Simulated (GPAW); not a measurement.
The S K edge of atom 1 in Li2S (P6_3/mmc), with 2 Li at 2.43 Å and 6 Li at 2.53 Å (8-fold, site symmetry -6m2), was computed in 2 ways: full core hole (charged cell) and no core hole. Program and functional: GPAW, LDA, Gaussian full width 0.9 eV up to 4 eV, rising linearly to 3.5 eV at 25 eV; cells of 6 and 18 atoms (the run without a hole in the smaller).

Each run is counted from its own lowest empty level or Fermi level and scaled to a mean of 1 over its first 20 eV.

```tsv
E (eV)	run 1	run 2
-2.00	0.00	0.00
-1.25	0.00	0.00
-0.50	0.00	0.00
0.25	0.11	0.10
1.00	0.60	0.74
1.75	0.55	0.96
2.50	0.36	1.05
3.25	0.89	2.51
4.00	1.53	2.70
4.75	2.27	2.02
5.50	2.11	1.26
6.25	1.81	1.36
7.00	1.47	0.83
7.75	1.18	0.67
8.50	0.97	0.71
9.25	0.80	0.79
10.00	0.95	0.96
10.75	1.09	0.97
11.50	1.00	0.87
12.25	0.94	0.88
13.00	1.01	0.95
13.75	1.04	0.92
14.50	1.01	0.81
15.25	0.91	0.68
16.00	0.76	0.60
16.75	0.67	0.59
17.50	0.65	0.64
18.25	0.67	0.69
19.00	0.68	0.72
19.75	0.68	0.71
20.50	0.68	0.70
21.25	0.66	0.71
22.00	0.66	0.73
22.75	0.65	0.76
23.50	0.65	0.79
24.25	0.68	0.83
25.00	0.73	0.87
25.75	0.78	0.90
26.50	0.82	0.92
27.25	0.84	0.93
28.00	0.84	0.94
28.75	0.84	0.95
29.50	0.86	0.97
30.25	0.88	0.97
```

Which run is which?

Run 1: no core hole (area from −2 to 6 eV 6.5, main maxima 1.3 eV (0.67), 5.0 eV (2.41), 10.7 eV (1.09) and 13.7 eV (1.04)). Run 2: full core hole (charged cell) (area from −2 to 6 eV 8.7, main maxima 1.6 eV (0.98), 3.7 eV (2.74), 6.0 eV (1.40) and 10.4 eV (0.99)). With each curve scaled to its own mean, the area from −2 to 6 eV with the hole is 8.7 against 6.5, and the centre of weight from −1 to 20 eV moves by -0.8 eV: the hole pulls the absorber's empty states down.

Measured cost of the runs behind these results (GPAW, LDA, Li2S, cutoff 500 eV), all on 4 MPI ranks of Intel Xeon Platinum 8488C (Sapphire Rapids), shared host:

| run | atoms | k-mesh | spectrum's k-mesh | empty bands | core hole | wall time |
| --- | --- | --- | --- | --- | --- | --- |
| SCF | 6 | 7×7×4 | – | – | – | 9.8 s |
| core-level spectrum | 6 | 7×7×4 | 7×7×3 | 60 | – | 20 s |
| core-level spectrum | 18 | 3×3×3 | 4×4×3 | 172 | FCH | 2.4 min |

[Banner, clock and machine lines of the logs are left out without a mark of their own.]

[Logs are printed without paths, hosts, clocks, repeated set-up lines and the standing remarks that a program may print on its own settings, such as how far it seeks lower states.]

[Hosts, paths, dates, database ids (printed as entryN), source tags and the programs' standing remarks are cut or masked in the printed files.]

[Lists of maxima count a maximum above −3 eV only where it reaches 4 % of the highest in the window and stands out from its surroundings by 2 % of it (1.5 % where it reaches 55 %); shoulders and weaker maxima are passed over, and of the rest the first, up to two pre-edge ones and the few strongest are named.]
